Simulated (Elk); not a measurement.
# Which kernel shows the exciton? All-electron spectra of BeSe (F-43m)

Wanted: ε₂ and ε(0) of BeSe (F-43m) at five levels, with cost.

Main program and level: Elk 11.2.3 (patched build); PBE with a scissors shift, linear response and BSE, all-electron APW+lo.

The database entry behind the starting cell differs from later determinations by our own check (about 1.3 % short), so it need not match the best structure at ambient conditions.

### Step 1. Starting point

The structure is cubic, space group F-43m (No. 216). Conventional cell: a = 5.070 Å, b = 5.070 Å, c = 5.070 Å, α = 90.00°, β = 90.00°, γ = 90.00°. Nearest to Be lie 4 Se at 2.20 Å. Se has 4 Be at 2.20 Å nearest. Farther neighbours and most contacts between anions are not listed.

The cell and positions come from the Crystallography Open Database and are kept as given unless a step says otherwise.

### Step 2. Ground state

elk.in reads:

```
tasks
  0

xctype
  20

rgkmax
  8.5

gmaxvr
  18.0

lmaxapw
  10

lmaxo
  8

nxlo
  2

lorbcnd
  .true.

autolinengy
  .true.

tshift
  .false.

ngridk
  8 8 8

swidth
  0.0005

maxscl
  80

sppath
  './'

avec
  -0.0000000000 4.7904557259 4.7904557259
  4.7904557259 0.0000000000 4.7904557259
  4.7904557259 4.7904557259 -0.0000000000

atoms
  2
  'Be.in'
  1
  0.0000000000 0.0000000000 0.0000000000
  'Se.in'
  1
  0.2500000000 0.2500000000 0.2500000000
```

Run with:

```bash
OMP_NUM_THREADS=4 elk > log
```

Numbers of over 12 decimals in the logs are rounded to 6 here.

Output:

```text
┌─────────────────────────┐
│ Elk code version 11.2.3 │
└─────────────────────────┘

All units are atomic (Hartree, Bohr, etc.)

┌─────────────────────────────────────────────────┐
│ Ground-state run starting from atomic densities │
└─────────────────────────────────────────────────┘

Lattice vectors :
  -0.000000000       4.790455726       4.790455726
   4.790455726       0.000000000       4.790455726
   4.790455726       4.790455726      -0.000000000

Reciprocal lattice vectors :
 -0.6558024608      0.6558024608      0.6558024608
  0.6558024608     -0.6558024608      0.6558024608
  0.6558024608      0.6558024608     -0.6558024608

Unit cell volume      :    219.8672213
Brillouin zone volume :    1.128181873

Muffin-tin inner radius fraction :   0.1000000000E-01

Nuclei treated as point charges

Species : 1 (Be)
 parameters loaded from : Be.in
 name : beryllium
 nuclear charge    :   -4.000000000
 electronic charge :    4.000000000
 atomic mass :    16428.20280
 muffin-tin radius :    1.756567009
 number of radial points in muffin-tin :    593
 inner part over the whole radius :   0.9903761512E-02
 number on inner part of muffin-tin    :    403
 approximate nuclear radius :   0.4290726161E-04
 number of mesh points to nuclear radius :    156
 atomic positions (lattice), magnetic fields (Cartesian) :
  1 :   0.00000000  0.00000000  0.00000000    0.00000000  0.00000000  0.00000000

Species : 2 (Se)
 parameters loaded from : Se.in
 name : selenium
 nuclear charge    :   -34.00000000
 electronic charge :    34.00000000
 atomic mass :    143935.2749
 muffin-tin radius :    2.342089345
 number of radial points in muffin-tin :    993
 inner part over the whole radius :   0.9889544465E-02
 number on inner part of muffin-tin    :    702
 approximate nuclear radius :   0.7785908700E-04
 number of mesh points to nuclear radius :    343
 atomic positions (lattice), magnetic fields (Cartesian) :
  1 :   0.25000000  0.25000000  0.25000000    0.00000000  0.00000000  0.00000000

Total number of atoms per unit cell :    2
Total muffin-tin volume :    76.51743492
 ratio of muffin-tin to unit cell volume :   0.3480165641

Spin treatment :
 spin-unpolarised

Number of Bravais lattice symmetries :   48
Number of crystal symmetries         :   24
Crystal has no inversion symmetry
Complex Hermitian eigensolver will be used

k-point grid :      8     8     8
k-point offset :    0.000000000       0.000000000       0.000000000
k-point set is reduced with full crystal symmetry group
Total number of k-points :       43

Muffin-tin radius times maximum |G+k| :    8.500000000
 using average radius
Maximum |G+k| for APW functions       :    4.147700741
Maximum (1/2)|G+k|²                   :    8.601710720
Maximum |G| for potential and density :    18.00000000
Constant for pseudocharge density :   11
 order of it for each species :   18  18
[...]
sum of occupied eigenvalues :     -1417.5154066081
 electron kinetic            :      2502.8389526836
 core electron kinetic       :      2293.6007927833
 Coulomb                     :     -4857.2731129902
 Coulomb potential           :     -3798.3380413517
 nuclear-nuclear             :     -291.80861147457
 electron-nuclear            :     -5337.1723987481
 Hartree                     :      771.70789723242
 Madelung                    :     -2958.1040923144
 xc potential                :     -122.01631794007
 exchange                    :     -89.186728432837
 correlation                 :     -1.802177
 electron entropic           :    -0.97894653891962E-12
 total energy                :     -2445.4230661995

Difference between fixed linearisation and Fermi energies (dlefe) :  -0.1235367044

Density of states at Fermi energy :   0.1999988637E-06
 (states/Hartree/unit cell)

Estimated indirect band gap :   0.9500115111E-01
 from k-point 1 to k-point 27
Estimated direct band gap   :   0.1731498212
 at k-point 1

Charges :
 core                        :    20.00000000
 valence                     :    18.00000000
 interstitial                :    2.688326982
 muffin-tins (core leakage)
  species : 1 (Be)
   atom 1                    :    2.821516632     (  0.1434858728E-02)
  species : 2 (Se)
   atom 1                    :    32.49015639     (  0.8687750595E-04)
 total in muffin-tins        :    35.31167302
 total calculated charge     :    37.99849548
 total charge                :    38.00000000
 error                       :   0.1504519738E-02

[... loops left out ...]

┌──────────────────┐
│ Loop number : 15 │
└──────────────────┘

Energies :
 Fermi                       :     0.191995
 sum of occupied eigenvalues :     -1412.8617786307
 electron kinetic            :      2503.1185757229
 core electron kinetic       :      2293.3815646771
 Coulomb                     :     -4857.1898950493
 Coulomb potential           :     -3797.6151896446
 nuclear-nuclear             :     -291.80861147457
 electron-nuclear            :     -5337.5389529756
 Hartree                     :      772.15766940085
 Madelung                    :     -2958.3823002270
 xc potential                :     -118.36516470906
 exchange                    :     -89.190465840074
 correlation                 :     -1.802961
 electron entropic           :    -0.97895936865239E-12
 total energy                :     -2445.0647456900

Difference between fixed linearisation and Fermi energies (dlefe) :  -0.1219758767

Density of states at Fermi energy :   0.1999988969E-06
 (states/Hartree/unit cell)

Estimated indirect band gap :   0.9313646347E-01
 from k-point 1 to k-point 27
Estimated direct band gap   :   0.1725696751
 at k-point 1

Charges :
 core                        :    20.00000000
 valence                     :    18.00000000
 interstitial                :    2.688389687
 muffin-tins (core leakage)
  species : 1 (Be)
   atom 1                    :    2.760050662     (  0.1433217419E-02)
  species : 2 (Se)
   atom 1                    :    32.55155965     (  0.8667779629E-04)
 total in muffin-tins        :    35.31161031
 total calculated charge     :    37.99849271
 total charge                :    38.00000000
 error                       :   0.1507285575E-02

┌──────────────────────────────┐
│ Self-consistent loop stopped │
└──────────────────────────────┘

Warning : core states of species 1 leak from the muffin-tin :   0.1433217419E-02

Wrote STATE.OUT
```

It took 29 s on 4 threads of Arm Neoverse V1, shared host; peak memory 0.14 GiB; 1.7 min of CPU time.

Gap 2.53 eV, least direct gap 4.70 eV on this mesh.

### Step 3. TB09 potential

The TB09 potential is fitted to give wider gaps than a GGA at the cost of a density functional; the difference of the two least direct gaps sets the scissors shift.

Changes to elk.in since step 2:

```diff
@@ -4,3 +4,3 @@
 xctype
-  20
+  100 208 12
 
@@ -18,9 +18,3 @@
 
-nxlo
-  2
-
 lorbcnd
-  .true.
-
-autolinengy
   .true.
@@ -37,3 +31,12 @@
 maxscl
-  80
+  35
+
+mixtype
+  3
+
+epspot
+  1.e-5
+
+epsengy
+  1.0
```

Run with:

```bash
OMP_NUM_THREADS=4 elk > log
```

Output:

```text
┌─────────────────────────┐
│ Elk code version 11.2.3 │
└─────────────────────────┘

All units are atomic (Hartree, Bohr, etc.)

┌─────────────────────────────────────────────────┐
│ Ground-state run starting from atomic densities │
└─────────────────────────────────────────────────┘

Lattice vectors :
  -0.000000000       4.790455726       4.790455726
   4.790455726       0.000000000       4.790455726
   4.790455726       4.790455726      -0.000000000

Reciprocal lattice vectors :
 -0.6558024608      0.6558024608      0.6558024608
[...]
muffin-tins (core leakage)
  species : 1 (Be)
   atom 1                    :    2.700562012     (  0.1096726573E-02)
  species : 2 (Se)
   atom 1                    :    32.64492388     (  0.7971311557E-04)
 total in muffin-tins        :    35.34548589
 total calculated charge     :    37.99885052
 total charge                :    38.00000000
 error                       :   0.1149484788E-02

Tran-Blaha '09 constant c :    1.218444098

┌──────────────────────────────┐
│ Self-consistent loop stopped │
└──────────────────────────────┘

Warning : core states of species 1 leak from the muffin-tin :   0.1096726573E-02

Wrote STATE.OUT
[key lines of the parts left out:]
total energy                :     -2353.8967903675
```

Run time: 87 s. Hardware: 4 threads; peak memory 0.15 GiB.

Gap 3.46 eV, least direct gap 5.81 eV on this mesh. The potential's own target was not met, but the gap had settled. The shift taken is 1.119 eV.

### Step 4. Shifted mesh for spectra

Spectra converge faster on a mesh shifted off the symmetry points, so the states are solved again there.

Changes to elk.in since step 3:

```diff
@@ -4,3 +4,3 @@
 xctype
-  100 208 12
+  20
 
@@ -18,3 +18,9 @@
 
+nxlo
+  2
+
 lorbcnd
+  .true.
+
+autolinengy
   .true.
@@ -25,3 +31,3 @@
 ngridk
-  8 8 8
+  4 4 4
 
@@ -31,12 +37,9 @@
 maxscl
-  35
+  80
 
-mixtype
-  3
+vkloff
+  0.05 0.15 0.25
 
-epspot
-  1.e-5
-
-epsengy
-  1.0
+nempty
+  10
```

Run with:

```bash
OMP_NUM_THREADS=4 elk > log
```

Output:

```text
┌─────────────────────────┐
│ Elk code version 11.2.3 │
└─────────────────────────┘

All units are atomic (Hartree, Bohr, etc.)

┌─────────────────────────────────────────────────┐
│ Ground-state run starting from atomic densities │
└─────────────────────────────────────────────────┘

Lattice vectors :
  -0.000000000       4.790455726       4.790455726
   4.790455726       0.000000000       4.790455726
   4.790455726       4.790455726      -0.000000000

Reciprocal lattice vectors :
 -0.6558024608      0.6558024608      0.6558024608
[...]
interstitial                :    2.683306765
 muffin-tins (core leakage)
  species : 1 (Be)
   atom 1                    :    2.759704985     (  0.1432782521E-02)
  species : 2 (Se)
   atom 1                    :    32.55698825     (  0.8672886494E-04)
 total in muffin-tins        :    35.31669324
 total calculated charge     :    37.99849205
 total charge                :    38.00000000
 error                       :   0.1507954552E-02

┌──────────────────────────────┐
│ Self-consistent loop stopped │
└──────────────────────────────┘

Warning : core states of species 1 leak from the muffin-tin :   0.1432782521E-02

Wrote STATE.OUT
[key lines of the parts left out:]
total energy                :     -2445.0633191095
```

Run time: 42 s. Hardware: 4 threads; peak memory 0.15 GiB; 2.6 min of CPU time.

Gap 2.67 eV, least direct gap 4.79 eV on this mesh.

### Step 5. Independent particles

The simplest spectrum: a sum over transitions, no local fields.

Changes to elk.in since step 4:

```diff
@@ -1,3 +1,4 @@
 tasks
-  0
+  120
+  121
 
@@ -33,8 +34,2 @@
 
-swidth
-  0.0005
-
-maxscl
-  80
-
 vkloff
@@ -44,2 +39,20 @@
   10
+
+swidth
+  0.00551
+
+scissor
+  0.04112
+
+gmaxrf
+  2.5
+
+wplot
+  296 100 0
+  0.0 0.5444
+
+optcomp
+  1 1
+  2 2
+  3 3
```

Run with:

```bash
OMP_NUM_THREADS=4 elk > log
```

Output:

```text
┌─────────────────────────────────┐
│ Elk code version 11.2.3 started │
└─────────────────────────────────┘

Info(readinput): the functional depends on the density's gradient
 muffin-tin radial points multiplied by    2.00000
 (not where nrmtscf is given)

┌────────────────────┐
│ Current task : 120 │
└────────────────────┘
Info(checkmt): changed muffin-tin radius of species 1 (Be) from   1.8000 to   1.7566
Info(checkmt): changed muffin-tin radius of species 2 (Se) from   2.4000 to   2.3421

Info(genpmat): 1 of 64 k-points
Info(genpmat): 2 of 64 k-points
[... further progress lines ...]

Info(writepmat):
 momentum matrix elements written to file PMAT.OUT

┌────────────────────┐
│ Current task : 121 │
└────────────────────┘
Info(dielectric): 1 of 64 k-points
Info(dielectric): 2 of 64 k-points
[... further progress lines ...]

Info(dielectric):
 dielectric tensor written to EPSILON_ij.OUT
 optical conductivity written to SIGMA_ij.OUT
 for components
  i = 1, j = 1
  i = 2, j = 2
  i = 3, j = 3

┌──────────────────┐
│ Elk code stopped │
└──────────────────┘
```

Wall time 1.6 s (4 threads); peak memory 0.1 GiB.

ε(0) = 6.36, tallest peak 30.6 at 7.46 eV.

### Step 6. RPA with local fields

Local fields come in through the Hartree kernel.

Changes to elk.in since step 5:

```diff
@@ -1,4 +1,3 @@
 tasks
-  120
-  121
+  320
 
@@ -47,3 +46,3 @@
 gmaxrf
-  2.5
+  1.5
 
@@ -57,2 +56,5 @@
   3 3
+
+fxctype
+  1
```

Run with:

```bash
OMP_NUM_THREADS=4 elk > log
```

Output:

```text
┌─────────────────────────────────┐
│ Elk code version 11.2.3 started │
└─────────────────────────────────┘

Info(readinput): the functional depends on the density's gradient
 muffin-tin radial points multiplied by    2.00000
 (not where nrmtscf is given)

┌────────────────────┐
│ Current task : 320 │
└────────────────────┘
Info(checkmt): changed muffin-tin radius of species 1 (Be) from   1.8000 to   1.7566
Info(checkmt): changed muffin-tin radius of species 2 (Se) from   2.4000 to   2.3421
Info(tddftlr): 1 of 64 k-points
Info(tddftlr): 2 of 64 k-points
[... further progress lines ...]

Info(tddftlr):
 Dielectric tensor written to EPSILON_TDDFT_ij.OUT
 Inverse written to EPSINV_TDDFT_ij.OUT
 Macroscopic part written to EPSM_TDDFT_ij.OUT
 for components
  i = 1, j = 1
  i = 2, j = 2
  i = 3, j = 3

 Faraday angle parameters Δδ and Δβ written to FARADAY.OUT
 MOKE Kerr angle written to KERR_TDDFT.OUT
 Magnetic linear dichroism (MLD) spectrum written to MLD.OUT

 Note that the q-vector is zero and therefore the head of the
 tensor is a 3 × 3 matrix and the wings are 3 × ngrf matrices

┌──────────────────┐
│ Elk code stopped │
└──────────────────┘
```

It took 3.7 s on 4 threads; peak memory 0.11 GiB.

ε(0) = 5.75, tallest peak 24.3 at 7.51 eV.

### Step 7. Bootstrap kernel

The bootstrap kernel is long-ranged and tied to the screening, and can bind an exciton.

Changes to elk.in since step 6:

```diff
@@ -58,3 +58,3 @@
 fxctype
-  1
+  210
```

Run with:

```bash
OMP_NUM_THREADS=4 elk > log
```

Output:

```text
┌─────────────────────────────────┐
│ Elk code version 11.2.3 started │
└─────────────────────────────────┘

Info(readinput): the functional depends on the density's gradient
 muffin-tin radial points multiplied by    2.00000
 (not where nrmtscf is given)

┌────────────────────┐
│ Current task : 320 │
└────────────────────┘
Info(checkmt): changed muffin-tin radius of species 1 (Be) from   1.8000 to   1.7566
Info(checkmt): changed muffin-tin radius of species 2 (Se) from   2.4000 to   2.3421
Info(tddftlr): 1 of 64 k-points
Info(tddftlr): 2 of 64 k-points
[... further progress lines ...]
Info(tddftlr): done 10 bootstrap iterations
 head of matrix v⁻¹⸍² f_xc v⁻¹⸍² :   0.1350537666
  multiplied by -4π gives α :   -1.697135684

Info(tddftlr):
 Dielectric tensor written to EPSILON_TDDFT_ij.OUT
 Inverse written to EPSINV_TDDFT_ij.OUT
 Macroscopic part written to EPSM_TDDFT_ij.OUT
 for components
  i = 1, j = 1
  i = 2, j = 2
  i = 3, j = 3

 Faraday angle parameters Δδ and Δβ written to FARADAY.OUT
 MOKE Kerr angle written to KERR_TDDFT.OUT
 Magnetic linear dichroism (MLD) spectrum written to MLD.OUT

 Note that the q-vector is zero and therefore the head of the
 tensor is a 3 × 3 matrix and the wings are 3 × ngrf matrices

┌──────────────────┐
│ Elk code stopped │
└──────────────────┘
```

Elapsed: 3.8 s, on 4 threads; peak memory 0.11 GiB; 14 s of CPU time.

ε(0) = 6.43, tallest peak 29.8 at 6.46 eV.

### Step 8. Adiabatic LDA kernel

A local kernel lacks the 1/q² term that binds excitons in a solid.

Changes to elk.in since step 7:

```diff
@@ -58,3 +58,3 @@
 fxctype
-  210
+  3
```

Run with:

```bash
OMP_NUM_THREADS=4 elk > log
```

Output:

```text
┌─────────────────────────────────┐
│ Elk code version 11.2.3 started │
└─────────────────────────────────┘

Info(readinput): the functional depends on the density's gradient
 muffin-tin radial points multiplied by    2.00000
 (not where nrmtscf is given)

┌────────────────────┐
│ Current task : 320 │
└────────────────────┘
Info(checkmt): changed muffin-tin radius of species 1 (Be) from   1.8000 to   1.7566
Info(checkmt): changed muffin-tin radius of species 2 (Se) from   2.4000 to   2.3421
Info(tddftlr): 1 of 64 k-points
Info(tddftlr): 2 of 64 k-points
[... further progress lines ...]

Info(tddftlr):
 Dielectric tensor written to EPSILON_TDDFT_ij.OUT
 Inverse written to EPSINV_TDDFT_ij.OUT
 Macroscopic part written to EPSM_TDDFT_ij.OUT
 for components
  i = 1, j = 1
  i = 2, j = 2
  i = 3, j = 3

 Faraday angle parameters Δδ and Δβ written to FARADAY.OUT
 MOKE Kerr angle written to KERR_TDDFT.OUT
 Magnetic linear dichroism (MLD) spectrum written to MLD.OUT

 Note that the q-vector is zero and therefore the head of the
 tensor is a 3 × 3 matrix and the wings are 3 × ngrf matrices

┌──────────────────┐
│ Elk code stopped │
└──────────────────┘
```

The job ended after 4.8 s (4 threads; peak memory 0.11 GiB; 15 s of CPU time).

ε(0) = 5.89, tallest peak 25.6 at 7.51 eV.

### Step 9. Inverse dielectric matrix

The static inverse dielectric matrix screens the electron-hole attraction in the next steps.

Changes to elk.in since step 8:

```diff
@@ -1,3 +1,3 @@
 tasks
-  320
+  180
 
@@ -46,3 +46,3 @@
 gmaxrf
-  1.5
+  2.5
 
@@ -56,5 +56,2 @@
   3 3
-
-fxctype
-  3
```

Run with:

```bash
OMP_NUM_THREADS=4 elk > log
```

Output:

```text
┌─────────────────────────────────┐
│ Elk code version 11.2.3 started │
└─────────────────────────────────┘

Info(readinput): the functional depends on the density's gradient
 muffin-tin radial points multiplied by    2.00000
 (not where nrmtscf is given)

┌────────────────────┐
│ Current task : 180 │
└────────────────────┘
Info(checkmt): changed muffin-tin radius of species 1 (Be) from   1.8000 to   1.7566
Info(checkmt): changed muffin-tin radius of species 2 (Se) from   2.4000 to   2.3421

Info(epsinv): 1 of 10 q-points
Info(epsinv): 2 of 10 q-points
[... further progress lines ...]

Info(writeepsinv):
 inverse RPA dielectric function, ϵ⁻¹(G,G',q,w), written to EPSINV.OUT

┌──────────────────┐
│ Elk code stopped │
└──────────────────┘
```

Run time: 47 s. Hardware: 4 threads; peak memory 0.11 GiB.

### Step 10. BSE

Light makes an electron and a hole together. The Bethe-Salpeter equation adds their screened attraction and their exchange, in a window of bands around the gap.

Changes to elk.in since step 9:

```diff
@@ -1,3 +1,5 @@
 tasks
-  180
+  185
+  186
+  187
 
@@ -57,2 +59,8 @@
 
+nvbse
+  3
+
+ncbse
+  3
+
 sppath
```

Run with:

```bash
OMP_NUM_THREADS=4 elk > log
```

Output:

```text
┌─────────────────────────────────┐
│ Elk code version 11.2.3 started │
└─────────────────────────────────┘

Info(readinput): the functional depends on the density's gradient
 muffin-tin radial points multiplied by    2.00000
 (not where nrmtscf is given)

┌────────────────────┐
│ Current task : 185 │
└────────────────────┘
Info(checkmt): changed muffin-tin radius of species 1 (Be) from   1.8000 to   1.7566
Info(checkmt): changed muffin-tin radius of species 2 (Se) from   2.4000 to   2.3421

Info(writehmlbse): setting up BSE Hamiltonian matrix
Info(hmlxbse): 1 of 64 k-points
Info(hmlxbse): 2 of 64 k-points
[... further progress lines ...]

Info(writehmlbse): BSE Hamiltonian matrix written to HMLBSE.OUT

┌────────────────────┐
│ Current task : 186 │
└────────────────────┘
Info(writeevbse): diagonalising the BSE Hamiltonian matrix

Info(writeevbse):
 BSE eigenvectors and eigenvalues written to EVBSE.OUT
 BSE eigenvalues written to EIGVAL_BSE.OUT

┌────────────────────┐
│ Current task : 187 │
└────────────────────┘

Info(dielectric_bse):
 dielectric tensor written to EPSILON_BSE_ij.OUT
 for components
  i = 1, j = 1
  i = 2, j = 2
  i = 3, j = 3

┌──────────────────┐
│ Elk code stopped │
└──────────────────┘
```

Elapsed: 34 s, on 4 threads; peak memory 0.12 GiB.

ε(0) = 6.78, tallest peak 31.8 at 5.81 eV; lowest state 5.364 eV.

The ε₂, BSE has structure finer than the step of the table below, so its rows give means over 0.5 eV, whole bins alone (the curve runs from 0 to 14.8 eV). Peaks (eV: height): 5.81: 31.8, 6.86: 17.3.

Broadening 0.15 eV; scissors 1.12 eV from TB09; shifted mesh; transition window only; mean of xx, yy and zz. Limits: finite bands, cutoff and mesh; coarse k mesh; exciton not shown settled in the k mesh. Table of ε₂, BSE by photon energy; means over each step:

```csv
photon energy (eV),"ε₂, BSE"
0.5,0.0225
1.0,0.0469
1.5,0.0756
2.0,0.112
2.5,0.163
3.0,0.239
3.5,0.365
4.0,0.613
4.5,1.24
5.0,4.60
5.5,22.7
6.0,27.2
6.5,14.5
7.0,14.2
7.5,6.72
8.0,6.01
8.5,2.97
9.0,1.68
9.5,2.11
10.0,2.32
10.5,2.45
11.0,1.92
11.5,1.49
12.0,1.01
12.5,0.657
13.0,0.481
13.5,0.310
14.0,0.164
14.5,0.102
```

[end of part 1 of 2]

[Paths, hosts, dates, memory and timing lines, banners, echoed tables and standing remarks are left out of the program output.]

[Logs are printed without paths, hosts, clocks, repeated set-up lines and the standing remarks that a program may print on its own settings, such as how far it seeks lower states.]

[Runs of the session that timed out or met a known fault of the program may be left out.]

[Hosts, paths, dates, database ids (printed as entryN), source tags and the programs' standing remarks are cut or masked in the printed files.]
